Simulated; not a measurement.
# Y_Sc in MgSc2S4 (Fd-3m), charge 0

One charge state (0) of a substitutional impurity in MgSc2S4 (Fd-3m), run in a cell of 56 host atoms with 1 Sc taken out and 1 Y put in.

Method: plane-wave PAW DFT, PBEsol; relaxation and single points of a defect supercell.

### 1. Set-up

The cell holds 56 atoms: 8 Mg, 15 Sc, 1 Y and 32 S. Its edges and angles: a = 10.581 Å, b = 10.581 Å, c = 10.581 Å, α = 90.0°, β = 90.0°, γ = 90.0°. It derives from MgSc2S4 (space group Fd-3m). Nearest the centre at fractional (0.625, 0.375, 0.375): Y23 at 0.00 Å, S31 at 2.56 Å, S51 at 2.56 Å, S41 at 2.56 Å, S40 at 2.56 Å, S47 at 2.56 Å, S55 at 2.56 Å, Sc13 at 3.74 Å.

The host's dielectric constants go in as inputs: 6.61 for the electrons alone, 15.67 with the ions, from a response run on this crystal (DFPT, PBEsol) at that run's own cell.

The cell's shortest repeat is 10.6 Å.

### 2. Relaxation, PBEsol

Each atom starts 0.05 Å or so off its site in a random direction: a symmetric start keeps its symmetry, and would miss off-centre moves and Jahn–Teller distortions. Forces are taken at one point at (¼, ¼, ¼).

The input, q0.relax/input.yaml:

```yaml
crystal:
  lattice:
    - [10.58071308, 0.0, 0.0]
    - [0.0, 10.58071308, 0.0]
    - [0.0, 0.0, 10.58071308]
  atoms:
    - { symbol: Mg, position: [0.0, 0.0, 0.0] }
    - { symbol: Mg, position: [0.0, 0.5, 0.5] }
    - { symbol: Mg, position: [0.5, 0.0, 0.5] }
    - { symbol: Mg, position: [0.5, 0.5, 0.0] }
    - { symbol: Mg, position: [0.25, 0.25, 0.25] }
    - { symbol: Mg, position: [0.25, 0.75, 0.75] }
    - { symbol: Mg, position: [0.75, 0.25, 0.75] }
    - { symbol: Mg, position: [0.75, 0.75, 0.25] }
    - { symbol: Sc, position: [0.125, 0.125, 0.625] }
    - { symbol: Sc, position: [0.125, 0.625, 0.125] }
    - { symbol: Sc, position: [0.625, 0.125, 0.125] }
    - { symbol: Sc, position: [0.625, 0.625, 0.625] }
    - { symbol: Sc, position: [0.375, 0.375, 0.625] }
    - { symbol: Sc, position: [0.375, 0.875, 0.125] }
    - { symbol: Sc, position: [0.875, 0.375, 0.125] }
    - { symbol: Sc, position: [0.875, 0.875, 0.625] }
    - { symbol: Sc, position: [0.375, 0.125, 0.875] }
    - { symbol: Sc, position: [0.375, 0.625, 0.375] }
    - { symbol: Sc, position: [0.875, 0.125, 0.375] }
    - { symbol: Sc, position: [0.875, 0.625, 0.875] }
    - { symbol: Sc, position: [0.125, 0.375, 0.875] }
    - { symbol: Sc, position: [0.125, 0.875, 0.375] }
    - { symbol: Sc, position: [0.625, 0.375, 0.375] }
    - { symbol: Sc, position: [0.625, 0.875, 0.875] }
    - { symbol: S, position: [0.38308278, 0.11691722, 0.11691722] }
    - { symbol: S, position: [0.38308278, 0.61691722, 0.61691722] }
    - { symbol: S, position: [0.88308278, 0.11691722, 0.61691722] }
    - { symbol: S, position: [0.88308278, 0.61691722, 0.11691722] }
    - { symbol: S, position: [0.36691722, 0.36691722, 0.86691722] }
    - { symbol: S, position: [0.36691722, 0.86691722, 0.36691722] }
    - { symbol: S, position: [0.86691722, 0.36691722, 0.36691722] }
    - { symbol: S, position: [0.86691722, 0.86691722, 0.86691722] }
    - { symbol: S, position: [0.36691722, 0.13308278, 0.63308278] }
    - { symbol: S, position: [0.36691722, 0.63308278, 0.13308278] }
    - { symbol: S, position: [0.86691722, 0.13308278, 0.13308278] }
    - { symbol: S, position: [0.86691722, 0.63308278, 0.63308278] }
    - { symbol: S, position: [0.11691722, 0.11691722, 0.38308278] }
    - { symbol: S, position: [0.11691722, 0.61691722, 0.88308278] }
    - { symbol: S, position: [0.61691722, 0.11691722, 0.88308278] }
    - { symbol: S, position: [0.61691722, 0.61691722, 0.38308278] }
    - { symbol: S, position: [0.38308278, 0.38308278, 0.38308278] }
    - { symbol: S, position: [0.38308278, 0.88308278, 0.88308278] }
    - { symbol: S, position: [0.88308278, 0.38308278, 0.88308278] }
    - { symbol: S, position: [0.88308278, 0.88308278, 0.38308278] }
    - { symbol: S, position: [0.13308278, 0.36691722, 0.63308278] }
    - { symbol: S, position: [0.13308278, 0.86691722, 0.13308278] }
    - { symbol: S, position: [0.63308278, 0.36691722, 0.13308278] }
    - { symbol: S, position: [0.63308278, 0.86691722, 0.63308278] }
    - { symbol: S, position: [0.13308278, 0.13308278, 0.86691722] }
    - { symbol: S, position: [0.13308278, 0.63308278, 0.36691722] }
    - { symbol: S, position: [0.63308278, 0.13308278, 0.36691722] }
    - { symbol: S, position: [0.63308278, 0.63308278, 0.86691722] }
    - { symbol: S, position: [0.11691722, 0.38308278, 0.11691722] }
    - { symbol: S, position: [0.11691722, 0.88308278, 0.61691722] }
    - { symbol: S, position: [0.61691722, 0.38308278, 0.61691722] }
    - { symbol: S, position: [0.61691722, 0.88308278, 0.11691722] }
  supercell: [1, 1, 1]
  defects: [{ substitution: { at: 22, symbol: "Y" } }]
basis:
  ecutwfc: 420
  xc_grid: 2
hamiltonian:
  xc: pbesol
kpoints:
  mp_grid: { grid: [1, 1, 1], shift: [0.25, 0.25, 0.25] }
scf:
  occupations: { method: fixed }
  max_iter: 80
output:
  forces: true
  charged_corrections: { epsilon: 6.61, static_epsilon: 15.67 }
relax:
  f_tol: 0.02
  max_steps: 80
  random_displacement: { amplitude: 0.05, seed: 4172 }
checkpoint:
  write: "../q0.relax.run"
  compress: false
  write_wavefunctions: true
  write_every: 100000
```

Launch:

```console
dft run input.yaml --threads 4 --pin off --max-ram 7536MiB --backend cpu --events-out ev --progress --plain --runs-dir out
```

Numbers of over 12 decimals in the logs are rounded to 6 here.

Log:

```text
[... repeated set-up lines and file paths are left out, and long positions are rounded to six places ...]
Engine: dft, aarch64-unknown-linux-gnu
Pseudopotentials: kind: paw
Pseudopotential: Mg, paw, valence charge 10, recommended cutoff 420 eV (normal), Mg.paw
Pseudopotential: Sc, paw, valence charge 11, recommended cutoff 420 eV (normal), Sc.paw
Pseudopotential: Y, paw, valence charge 11, recommended cutoff 420 eV (normal), Y.paw
Pseudopotential: S, paw, valence charge 6, recommended cutoff 420 eV (normal), S.paw
Functional definition: PBEsol
  exchange = pbesol_x
  correlation = pbesol_c
Crystal: 56 atoms, lattice volume = 1184.527 Å³
Basis set: ecut = 420 eV, 23031 PW (Γ), exchange–correlation on 144×144×144 points (8 copies of the dense FFT grid, shifted against one another)
Bands: 280, of which v1, the nominal top of the filled ones, is band 224 counted from 1 (223 counted from 0)
Symmetry: 1 space group operations
k-points: 1
Non-local potential: Mg, projectors of the file, l = 0: 3, l = 1: 2, l = 2: 1
Non-local potential: Sc, projectors of the file, l = 0: 3, l = 1: 2, l = 2: 3, l = 3: 1
Non-local potential: Y, projectors of the file, l = 0: 3, l = 1: 2, l = 2: 2, l = 3: 1
Non-local potential: S, projectors of the file, l = 0: 2, l = 1: 2, l = 2: 2
PAW form: soft (Blöchl's): semilocal exchange-correlation on the pseudo side does not see the compensation charge
PAW frozen core: Mg, regenerated for the run's functional, and the local potential with it (the file was generated under x = pbe(κ = 0.804, μ = 0.219515), c = pbe(β = 0.066725))
PAW frozen core: Sc, regenerated for the run's functional, and the local potential with it (the file was generated under x = pbe(κ = 0.804, μ = 0.219515), c = pbe(β = 0.066725))
PAW frozen core: Y, regenerated for the run's functional, and the local potential with it (the file was generated under x = pbe(κ = 0.804, μ = 0.219515), c = pbe(β = 0.066725))
PAW frozen core: S, regenerated for the run's functional, and the local potential with it (the file was generated under x = pbe(κ = 0.804, μ = 0.219515), c = pbe(β = 0.066725))
PAW one-centre angular grid: Mg, 110 points (default); XC on 64 Gauss nodes
PAW one-centre angular grid: Sc, 590 points (default); XC on 64 Gauss nodes
PAW one-centre angular grid: Y, 590 points (default); XC on 64 Gauss nodes
PAW one-centre angular grid: S, 110 points (default); XC on 64 Gauss nodes
Initial density: superposition of atomic densities (neutral atoms: chi_scale 0, normalization atom), corrected by the library's trained network
Initial wavefunctions: pseudopotential atomic-orbital guess
Functional: x = pbesol(κ = 0.804, μ = 0.123457), c = pbesol(β = 0.046)
SCF iter   1: F=—  HF=-79180.288192 eV  |F-HF|=—  |Δ(HF+E_count)|=         —  Δρ=4.61e-3  dr2=4.28e-1  ethr=1.77e-3  ⟨swp⟩=4.0  Hψ=872  notcnv=0  defer=53
preconditioner: auto → Resta (q_TF=auto, 2.320 Å⁻¹)  ε∞=6.2  [insulator: Δε(μ)=1.876 eV  Ē_g=7.578 eV  n_scr=250 (ndim 8)  ℏωp=17.3 eV  f_vac=0.021  ε∞_Penn≈6.2]
SCF iter   2: F=—  HF=-79180.187921 eV  |F-HF|=—  |Δ(HF+E_count)|=   1.00e-1  Δρ=2.04e-3  dr2=6.18e-2  ethr=9.54e-5  ⟨swp⟩=2.0  Hψ=393  notcnv=0  defer=54
SCF iter   3: F=—  HF=-79180.174238 eV  |F-HF|=—  |Δ(HF+E_count)|=   1.37e-2  Δρ=6.94e-4  dr2=7.79e-3  ethr=1.38e-5  ⟨swp⟩=2.0  Hψ=403  notcnv=0  defer=54
SCF iter   4: F=—  HF=-79180.174564 eV  |F-HF|=—  |Δ(HF+E_count)|=   3.27e-4  Δρ=2.25e-4  dr2=6.74e-4  ethr=1.74e-6  ⟨swp⟩=2.0  Hψ=357  notcnv=0  defer=53
SCF iter   5: F=—  HF=-79180.174960 eV  |F-HF|=—  |Δ(HF+E_count)|=   3.96e-4  Δρ=4.66e-5  dr2=3.93e-5  ethr=1.50e-7  ⟨swp⟩=2.0  Hψ=405  notcnv=0  defer=54
SCF iter   6: F=—  HF=-79180.175002 eV  |F-HF|=—  |Δ(HF+E_count)|=   4.22e-5  Δρ=2.29e-5  dr2=1.16e-5  ethr=2.23e-9  ⟨swp⟩=4.0  Hψ=905  notcnv=0
SCF iter   7: F=-79180.175006 eV  HF=-79180.175006 eV  |F-HF|=1.04e-8  |Δ(HF+E_count)|=   3.78e-6  Δρ=8.40e-6  dr2=1.46e-6  ethr=2.23e-9  ⟨swp⟩=4.0  Hψ=721  notcnv=0
SCF 1 converged in 7 iterations: F = -79180.175006 eV  dr2 = 1.46e-6
  greatest PAW one-centre occupation: 1.000 electrons in one spin orbital (limit 2), on the Mg atom at site 5 (counted from 0), in its partial waves of l = 0
relax step   1: F+E_penalty+E_count = -79180.17500617 eV  Δ(F+E_penalty+E_count) = +0.000e0 eV  max|allowed force component| = 1.800e0 eV/Å  Δτ_max = 0.0000 Å  (7 SCF iters, dr2 threshold 1.00e-5 eV, accepted)
[... the SCF cycles and remarks between the steps are left out from here to the last step ...]
relax step   2: F+E_penalty+E_count = -79180.99433300 eV  Δ(F+E_penalty+E_count) = -8.193e-1 eV  max|allowed force component| = 3.563e-1 eV/Å  Δτ_max = 0.1966 Å  (5 SCF iters, dr2 threshold 1.00e-4 eV, accepted)
relax step   3: F+E_penalty+E_count = -79181.09530962 eV  Δ(F+E_penalty+E_count) = -1.010e-1 eV  max|allowed force component| = 3.369e-2 eV/Å  Δτ_max = 0.0586 Å  (6 SCF iters, dr2 threshold 7.93e-6 eV, accepted)
SCF iter   1: F=—  HF=-79181.096130 eV  |F-HF|=—  |Δ(HF+E_count)|=         —  Δρ=2.35e-4  dr2=7.17e-4  ethr=2.00e-6  ⟨swp⟩=5.0  Hψ=515  notcnv=0  defer=54
SCF iter   2: F=—  HF=-79181.096012 eV  |F-HF|=—  |Δ(HF+E_count)|=   1.19e-4  Δρ=1.22e-4  dr2=1.55e-4  ethr=1.60e-7  ⟨swp⟩=2.0  Hψ=394  notcnv=0  defer=53
SCF iter   3: F=—  HF=-79181.095994 eV  |F-HF|=—  |Δ(HF+E_count)|=   1.73e-5  Δρ=2.26e-5  dr2=6.72e-6  ethr=3.46e-8  ⟨swp⟩=2.0  Hψ=361  notcnv=0  defer=50
SCF iter   4: F=—  HF=-79181.096149 eV  |F-HF|=—  |Δ(HF+E_count)|=   1.55e-4  Δρ=8.25e-6  dr2=1.28e-6  ethr=1.50e-9  ⟨swp⟩=3.0  Hψ=443  notcnv=0  defer=50
SCF iter   5: F=—  HF=-79181.096149 eV  |F-HF|=—  |Δ(HF+E_count)|=   5.29e-8  Δρ=2.55e-6  dr2=1.30e-7  ethr=2.86e-10  ⟨swp⟩=2.0  Hψ=437  notcnv=0  defer=50
SCF iter   6: F=-79181.096150 eV  HF=-79181.096150 eV  |F-HF|=5.03e-9  |Δ(HF+E_count)|=   3.61e-8  Δρ=1.04e-6  dr2=2.26e-8  ethr=2.23e-11  ⟨swp⟩=4.0  Hψ=879  notcnv=0
SCF 4 converged in 6 iterations: F = -79181.096150 eV  dr2 = 2.26e-8
relax step   4: F+E_penalty+E_count = -79181.09614951 eV  Δ(F+E_penalty+E_count) = -8.399e-4 eV  max|allowed force component| = 4.363e-3 eV/Å  Δτ_max = 0.0078 Å  (6 SCF iters, accepted)
NSCF: frozen V_eff on 1 k-points
the band table was solved once a step of the walk had ended and its energy, with any forces and stress, was formed, with the checks that follow a solve (1202 applications of the Hamiltonian). They found nothing against the state; [...]
SCF converged after 6 iterations
Free energy (F): -79181.096150 eV
Harris-Foulkes:  -79181.096150 eV  (|F-HF|=5.03e-9)
Internal energy: -79181.096150 eV  (E = F + TS)
E sigma→0 (E₀):  -79181.096150 eV
Fermi energy:    5.881306 eV
--- Per-component energies (eV) ---
  E_band       = -5732.418599
  E_kinetic    = 8294.134060
  E_local      = -33094.324735  (includes V_loc(G=0)·N_el)
  E_nonlocal   = 2944.885531
  E_hartree    = 11770.499737
  E_xc         = -5069.400323
  E_vxc        = -5275.245539  (∫ρ·V_xc dr)
  E_paw        = -37683.390143  (= ΣΔE_a)
  E_vpaw       = -2142.876692  (= ΣTr[D̂ρ^β])
  E_aug_tail   = 0.000183  (compensation charges beyond the density's cutoff)
  E_ewald      = -26348.037884
  E_core_change = 4.537424  (= ΣΔE_core)
  E_smearing   = -0.000000  (= −TS)
  E_closure    = -0.000000  (closes the sum)
  Σ components = -79181.096150   (vs F -79181.096150, Δ=0.00e0)
--- Forces (eV/Å), atoms counted from 1 ---
  atom   1  Mg    -0.00003297    -0.00072968    -0.00020404
  atom   2  Mg     0.00203763     0.00075360     0.00236539
  [... 8 atoms left out ...]
  atom  11  Sc    -0.00136060    -0.00270429    -0.00411787
  [... 1 atom left out ...]
  atom  13  Sc     0.00018332    -0.00225927     0.00249328
  [... 4 atoms left out ...]
  atom  18  Sc     0.00151746    -0.00018589    -0.00079908
  [... 4 atoms left out ...]
  atom  23  Y      0.00138731    -0.00076698    -0.00087078
  [... 7 atoms left out ...]
  atom  31  S     -0.00054505    -0.00063894     0.00047880
  [... 8 atoms left out ...]
  atom  40  S      0.00064739     0.00165905     0.00155778
  atom  41  S      0.00075005    -0.00022142    -0.00038189
  [... 5 atoms left out ...]
  atom  47  S     -0.00098523    -0.00110755    -0.00054089
  [... 3 atoms left out ...]
  atom  51  S     -0.00146851     0.00073874    -0.00046288
  [... 3 atoms left out ...]
  atom  55  S      0.00091361     0.00180679    -0.00132485
  [... 1 atom left out ...]
  max |Σ_I F_I| component: 2.11e-5 eV/Å
--- Band table (eV) ---
  k-point 0: bands = ["-68.3628", "-68.3627", "-68.3624", "-68.3622", [... 272 left out ...] "10.2096", "10.2377", "10.2396", "10.3210"]
--- Relaxed structure (4 steps of the walk, 4 accepted, 0 SCFs on fresh bases) ---
  F+E_penalty+E_count = -79181.09614951 eV   max|allowed force component| = 4.363e-3 eV/Å
  atoms:
    - { symbol: Mg, position: [0.001648, -0.001190, -0.001408] }
    - { symbol: Mg, position: [0.001036, 0.501277, 0.501073] }
    [... 8 atoms left out ...]
    - { symbol: Sc, position: [0.627210, 0.122095, 0.121921] }
    [... 1 atom left out ...]
    - { symbol: Sc, position: [0.372367, 0.377100, 0.627982] }
    [... 4 atoms left out ...]
    - { symbol: Sc, position: [0.372406, 0.628163, 0.376831] }
    [... 4 atoms left out ...]
    - { symbol: Y, position: [0.625242, 0.375114, 0.375080] }
    [... 7 atoms left out ...]
    - { symbol: S, position: [0.878253, 0.363814, 0.363678] }
    [... 8 atoms left out ...]
    - { symbol: S, position: [0.614132, 0.628147, 0.386371] }
    - { symbol: S, position: [0.372255, 0.386528, 0.386351] }
    [... 5 atoms left out ...]
    - { symbol: S, position: [0.636434, 0.363774, 0.122022] }
    [... 3 atoms left out ...]
    - { symbol: S, position: [0.636446, 0.122056, 0.363586] }
    [... 3 atoms left out ...]
    - { symbol: S, position: [0.614090, 0.386549, 0.628121] }
    [... 1 atom left out ...]
```

Elapsed: 57 s, on 4 threads of Arm Neoverse V1, shared host; peak memory 2.1 GiB.

Step by step:

```tsv
step	energy less that of the first step (eV)	largest force component (eV/Å)
1	0.0000	1.7998
2	-0.8193	0.3563
3	-0.9203	0.0337
4	-0.9211	0.0044
```

The atoms that moved most (Å, from the sites as typed, ahead of the random displacement, the mean shift of all atoms taken out):

```tsv
atom	dx	dy	dz	length
S51	0.033	-0.119	-0.035	0.128
S55	-0.033	0.035	0.118	0.128
S41	-0.117	0.035	0.034	0.127
S31	0.117	-0.035	-0.034	0.127
S47	0.033	-0.035	-0.117	0.127
S40	-0.032	0.117	0.035	0.126
Sc11	0.021	-0.033	-0.033	0.051
Sc12	-0.020	0.032	0.032	0.050
```

The largest force component ends at 0.0044 eV/Å, within the tolerance of 0.02 eV/Å. The energy fell by 0.92 eV, counted from the randomly displaced start.

Neighbours of Y23 at the end:

```tsv
atom	distance (Å)
S41	2.682
S31	2.682
S40	2.683
S55	2.683
S47	2.683
S51	2.683
Sc13	3.784
Sc19	3.785
Sc18	3.785
Sc15	3.785
Sc12	3.787
Sc11	3.787
```

(Continued in part 2 of 2.)

[Logs are printed without paths, hosts, clocks, repeated set-up lines and the standing remarks that a program may print on its own settings, such as how far it seeks lower states.]

[Hosts, paths, dates, database ids (printed as entryN), source tags and the programs' standing remarks are cut or masked in the printed files.]

[A defect's name tells the site on which it was built; relaxed atoms can leave that site.]

[For some hosts the program warned that the k-mesh of the response run may be too coarse for force constants and the static dielectric constant; such warnings are not shown here.]
